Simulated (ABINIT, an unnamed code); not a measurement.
# A GW chain in ABINIT: AgBr (Fm-3m), part 3 of 3

Aim: the G0W0 gap of AgBr (Fm-3m) on LDA, step by step.

ABINIT 10.8.3; LDA and many-body steps on it, plane waves. Known limits of the many-body steps: not at the basis limit; d shell near the gap, gap tends to lie low; no spin-orbit coupling; coarse k mesh.

So far. Step 4 (Empty states on the mesh, 4×4×4 mesh, 59 bands): On this mesh the gap is 0.374 eV. Step 5 (Screening, 4×4×4 mesh, 55 bands, screening to 119.7 eV): Local fields lower ε∞ by 7 %. On a Γ-centred mesh this coarse the value itself is usually too large, while a short band sum pulls it down.

The database entry behind the starting cell differs from later determinations by our own check (about 0.6 % short of the room-temperature cell), so it need not match the best structure at ambient conditions.

## 6. Self-energy, 4×4×4 mesh, 55 bands, screening to 119.7 eV

The self-energy is evaluated for the states that the input lists, and the levels follow from it, in one-shot runs by the linearised quasiparticle equation.

This step: G0W0 on LDA, plane waves, norm-conserving pseudopotentials.

The input, run.abi:

```
acell 3*1.0 Angstrom
rprim 
  -0.000000000000 2.870150000000 2.870150000000
  2.870150000000 0.000000000000 2.870150000000
  2.870150000000 2.870150000000 0.000000000000
ntypat 2
znucl 47 35
natom 2
typat 1 2
xred 
  0.000000000000 0.000000000000 0.000000000000
  0.500000000000 0.500000000000 0.500000000000
pp_dirpath "pseudos"
pseudos "Ag.upf, Br.upf"
ecut 39
ngkpt 4 4 4
nshiftk 1
shiftk 0 0 0
kptopt 1
chksymbreak 0
istwfk *1
occopt 1
irdwfk 1
optdriver 4
nband 55
gwcalctyp 0
ecutsigx 39
symsigma 1
nkptgw 2
kptgw 
  0.5000000000 0.0000000000 0.0000000000
  0.0000000000 0.0000000000 0.0000000000
bdgw 
  12 15
  11 17
ecuteps 4.4
irdscr 1
ppmodel 1
indata_prefix "in"
outdata_prefix "out"
tmpdata_prefix "tmp"
```

The run is started by

```bash
> OMP_NUM_THREADS=1 mpirun -n 4 abinit run.abi > log
```

Numbers of over 12 decimals in the logs are rounded to 6 here.

Log:

```text
.Version 10.8.3 of ABINIT. v10.8.2 released Aug 2026.

 Symmetries : space group Fm -3 m (#225); Bravais cF (face-center cubic)
[... echo of the input left out ...]
== DATASET  1 ==================================================================
-   mpi_nproc: 4, omp_nthreads: 1 (-1 if OMP is not activated)

--- !DatasetInfo
iteration_state: {dtset: 1, }
dimensions: {natom: 2, nkpt: 8, mband: 55, nsppol: 1, nspinor: 1, nspden: 1, mpw: 3727, }
cutoff_energies: {ecut:  39.0, pawecutdg:  -1.0, }
electrons: {nelect:   2.60000000E+01, charge:   0.00000000E+00, occopt:   1.00000000E+00, tsmear:   1.00000000E-02, }

 SIGMA: Calculation of the GW corrections

 Based on a program developped by R.W. Godby, V. Olevano, G. Onida, and L. Reining.
 Incorporated in ABINIT by V. Olevano, G.-M. Rignanese, and M. Torrent.
.Using double precision arithmetic ; gwpc =  8

[... cell and pseudopotentials left out ...]
--------------------------------------------------------------------------------

 ==== K-mesh for the wavefunctions ====
 Number of points in the irreducible wedge :     8
[... list of points left out ...]
 Together with 48 symmetry operations and time-reversal symmetry
 yields    64 points in the full Brillouin Zone.

 ==== Q-mesh for screening function ====
 Number of points in the irreducible wedge :     8
[... list of points left out ...]
 Together with 48 symmetry operations and time-reversal symmetry
 yields    64 points in the full Brillouin Zone.

 vcoul_init : cutoff-mode = AUXILIARY_FUNCTION
 q-points for optical limit:   1
     1)      0.000010    0.000020    0.000030
 setmesh: FFT mesh size selected  =    45x   45x   45
          total number of points  =        91125

 Number of electrons calculated from density =   26.0000; Expected =   26.0000
 average of density, n =  0.081477
 r_s =    1.4310
 omega_plasma =   27.5342 [eV]

 === KS Band Gaps ===
  >>>> For spin  1
   Minimum direct gap =   2.3059 [eV], located at k-point      :   0.0000  0.0000  0.0000
   Fundamental gap    =   0.3744 [eV], Top of valence bands at :   0.5000  0.0000  0.0000
                                       Bottom of conduction at :   0.0000  0.0000  0.0000
 SIGMA fundamental parameters:
 PLASMON POLE MODEL  1
 number of plane-waves for SigmaX                 3719
 number of plane-waves for SigmaC and W            137
 number of plane-waves for wavefunctions          3719
 number of bands                                    55
 number of independent spin polarizations            1
 number of spinorial components                      1
 number of k-points in IBZ                           8
 number of q-points in IBZ                           8
 number of symmetry operations                      48
 number of k-points in BZ                           64
 number of q-points in BZ                           64
 number of frequencies for dSigma/dE                 9
 frequency step for dSigma/dE [eV]                0.25
 number of omega for Sigma on real axis              0
 max omega for Sigma on real axis  [eV]           0.00
 zcut for avoiding poles [eV]                     0.10

 EPSILON^-1 parameters (SCR file):
 dimension of the eps^-1 matrix on file            137
 dimension of the eps^-1 matrix used               137
 number of plane-waves for wavefunctions          3719
 number of bands                                    55
 number of q-points in IBZ                           8
 number of frequencies                               2
 number of real frequencies                          1
 number of imag frequencies                          1

 matrix elements of self-energy operator (all in [eV])

 Perturbative Calculation

--- !SelfEnergy_ee
iteration_state: {dtset: 1, }
kpoint     : [   0.500,    0.000,    0.000, ]
spin       : 1
KS_gap     :    3.498
QP_gap     :    4.581
Delta_QP_KS:    1.083
data: !SigmaeeData |
     Band     E0 <VxcDFT>   SigX SigC(E0)      Z dSigC/dE  Sig(E)    E-E0       E
       12   4.680 -19.533 -23.873   3.812   0.796  -0.256 -19.954  -0.420   4.259
       13   4.680 -19.533 -23.873   3.812   0.796  -0.256 -19.954  -0.420   4.259
       14   8.177  -9.321  -4.844  -3.678   0.830  -0.205  -8.658   0.662   8.840
       15  11.049 -13.643  -7.409  -4.596   0.798  -0.254 -12.337   1.306  12.356

--- !SelfEnergy_ee
iteration_state: {dtset: 1, }
kpoint     : [   0.000,    0.000,    0.000, ]
spin       : 1
KS_gap     :    2.306
QP_gap     :    3.666
Delta_QP_KS:    1.360
data: !SigmaeeData |
     Band     E0 <VxcDFT>   SigX SigC(E0)      Z dSigC/dE  Sig(E)    E-E0       E
       11   2.748 -13.138 -16.629   2.856   0.796  -0.256 -13.643  -0.506   2.242
       12   2.748 -13.138 -16.629   2.856   0.796  -0.256 -13.643  -0.506   2.242
       13   2.748 -13.138 -16.629   2.856   0.796  -0.256 -13.643  -0.506   2.242
       14   5.054 -11.110  -6.661  -3.413   0.824  -0.214 -10.256   0.854   5.908
       15  14.535 -11.722  -6.604  -4.082   0.818  -0.223 -10.876   0.846  15.381
       16  14.535 -11.722  -6.604  -4.082   0.818  -0.223 -10.876   0.846  15.381
       17  14.535 -11.722  -6.604  -4.082   0.818  -0.223 -10.876   0.846  15.381

== END DATASET(S) ==============================================================
================================================================================

 -outvars: echo values of variables after computation  --------
           etotal      0.0000000000E+00
            nband          55
             nkpt           8
          spgroup         225
 [... the other variables as echoed above ...]

 Calculation completed.
```

Numbers from this step:

| Property | Result |
| --- | --- |
| G0W0 gap on the points computed | 1.649 eV |
| starting gap on the mesh | 0.3742 eV |
| k of the valence top | 0.5, 0, 0 |
| k of the conduction bottom | 0, 0, 0 |
| Z at the valence top | 0.796 |
| Z at the conduction bottom | 0.824 |
| least direct G0W0 gap on the computed points | 3.666 eV |

The gap on the mesh goes from 0.37 eV to 1.65 eV, a correction of +1.27 eV.

Limits: finite bands, cutoff and mesh; d shell near the gap, gap tends to lie low; no spin-orbit coupling; coarse k mesh. v1 is the top filled band, c1 the lowest empty one. Levels before and after the correction, in eV, zero at the valence-band top of each column:

|  | conduction bottom | valence top |
| --- | --- | --- |
| Kohn-Sham | 0.37 | 0.00 |
| G0W0 | 1.65 | 0.00 |

|  | level | energy (eV) |
| --- | --- | --- |
| Kohn-Sham | (0.5 0 0) v2-v1 | 0.000 |
| Kohn-Sham | (0.5 0 0) c1 | 3.497 |
| Kohn-Sham | (0.5 0 0) c2 | 6.370 |
| Kohn-Sham | Γ v3-v1 | -1.931 |
| Kohn-Sham | Γ c1 | 0.374 |
| Kohn-Sham | Γ c2-c4 | 9.855 |
| G0W0 | (0.5 0 0) v2-v1 | 0.000 |
| G0W0 | (0.5 0 0) c1 | 4.581 |
| G0W0 | (0.5 0 0) c2 | 8.097 |
| G0W0 | Γ v3-v1 | -2.017 |
| G0W0 | Γ c1 | 1.649 |
| G0W0 | Γ c2-c4 | 11.122 |

## 8. Outcome

| Item | Value |
| --- | --- |
| LDA gap | 0.37 eV, indirect |
| G0W0 gap on the mesh | 1.65 eV |
| GW settings | 4×4×4 mesh, 55 bands, screening to 119.7 eV, Godby-Needs plasmon pole |
| known limits | not at the basis limit; d shell near the gap, gap tends to lie low; no spin-orbit coupling; coarse k mesh |

**Reading.** G0W0 moves the gap on the mesh from 0.37 eV to 1.65 eV (+1.27 eV), with Z of 0.80 and 0.82 at the edges. Local fields lower the RPA ε∞ on this mesh from 8.28 to 7.74; a Γ-centred mesh this coarse tends to raise both, most where the direct gap is narrow, while a short band sum lowers them. Only 2 of the mesh's irreducible points were corrected, so a valley elsewhere could overtake. Bands and cutoff are finite, so the gap is not at the basis limit. The miss can reach some tenths of an eV and take either sign; the mesh is an error of its own. In the G0W0 run levels were corrected at 2 k points alone, so a gap called «on the mesh» is the least over those, and an edge elsewhere would be missed. The 4×4×4 mesh is coarse for this cell, which bears on the long-range parts of exchange and screening. A d shell, filled or nearly so, lies near the gap. One-shot GW converges very slowly in bands there, not always from below, and on a semilocal start the gap tends to come out low; starts rich in exact exchange can overshoot instead. The many-body steps are scalar-relativistic: spin-orbit coupling is not in them.

[Paths, hosts, dates, memory and timing lines, banners, echoed tables and standing remarks are left out of the program output.]

[Logs are printed without paths, hosts, clocks, repeated set-up lines and the standing remarks that a program may print on its own settings, such as how far it seeks lower states.]

[Runs of the session that timed out or met a known fault of the program may be left out.]

[Hosts, paths, dates, database ids (printed as entryN), source tags and the programs' standing remarks are cut or masked in the printed files.]

[G0W0 gaps are taken among the corrected bands and points alone; a level outside them can change the order at an edge.]

[Where the unnamed code stands beside ABINIT at settings called matched, ABINIT's density can come from a denser mesh and the files from another edition; pairs whose starting gaps differed by over 0.03 eV were left out, so agreement reads better than it is.]
